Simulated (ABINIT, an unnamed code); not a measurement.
Two runs on CsPbF3 (Pm-3m).

```cif
data_structure
_symmetry_space_group_name_H-M 'P 1'
_symmetry_Int_Tables_number 1
_cell_length_a 4.7748
_cell_length_b 4.7748
_cell_length_c 4.7748
_cell_angle_alpha 90.000
_cell_angle_beta 90.000
_cell_angle_gamma 90.000
_cell_volume 108.86
loop_
_atom_site_label
_atom_site_type_symbol
_atom_site_fract_x
_atom_site_fract_y
_atom_site_fract_z
_atom_site_occupancy
Cs1 Cs 0.50000 0.50000 0.50000 1
Pb2 Pb 0.00000 0.00000 0.00000 1
F3 F 0.50000 0.00000 0.00000 1
F4 F 0.00000 0.50000 0.00000 1
F5 F 0.00000 0.00000 0.50000 1
```

The cell and positions come from the Crystallography Open Database and are kept as given unless a step says otherwise. Spin-orbit coupling is left out unless a run names it.

The first (ABINIT, G0W0 on PBEsol, norm-conserving files, 2×2×2 mesh, 94 bands, screening to 114.3 eV, Godby-Needs plasmon pole) moved the gap on the mesh from 2.53 eV to 4.11 eV.

**Question.** What gap does the second give (ABINIT, G0W0 on PBEsol, norm-conserving files, 2×2×2 mesh, 94 bands, screening to 114.3 eV, contour deformation)?

4.05 eV, that is −0.06 eV from the first. These two treatments agree here; that need not hold for other pole counts or grids.

In the G0W0 run levels were corrected at 2 k points alone, so a gap called «on the mesh» is the least over those, and an edge elsewhere would be missed.

The 2×2×2 mesh is coarse for this cell, which bears on the long-range parts of exchange and screening.

Measured cost of this study's runs, whether or not they are used above (ABINIT, PBEsol, CsPbF3, 5 atoms, cutoff 36 Ha), all on 4 MPI ranks of Arm Neoverse V2, shared host:

| run | k-mesh | bands | screening cutoff | frequencies | wall time |
| --- | --- | --- | --- | --- | --- |
| SCF | 4×4×4 | – | – | – | 34 s |
| states at fixed density | 2×2×2 | 216 | – | – | 76 s |
| screening | 2×2×2 | 94 | 4.2 Ha | plasmon pole | 16 s |
| G0W0 self-energy | 2×2×2 | 94 | 4.2 Ha | plasmon pole | 8.8 s |
| screening | 2×2×2 | 94 | 4.2 Ha | – | 20 s |
| G0W0 self-energy | 2×2×2 | 94 | 4.2 Ha | contour deformation | 7.1 s |

Each time is that of one step. Some steps read the files of earlier runs, which need not all be listed here.

[Paths, hosts, dates, memory and timing lines, banners, echoed tables and standing remarks are left out of the program output.]

[Logs are printed without paths, hosts, clocks, repeated set-up lines and the standing remarks that a program may print on its own settings, such as how far it seeks lower states.]

[Runs of the session that timed out or met a known fault of the program may be left out.]

[Hosts, paths, dates, database ids (printed as entryN), source tags and the programs' standing remarks are cut or masked in the printed files.]

[G0W0 gaps are taken among the corrected bands and points alone; a level outside them can change the order at an edge.]

[Where the unnamed code stands beside ABINIT at settings called matched, ABINIT's density can come from a denser mesh and the files from another edition; pairs whose starting gaps differed by over 0.03 eV were left out, so agreement reads better than it is.]
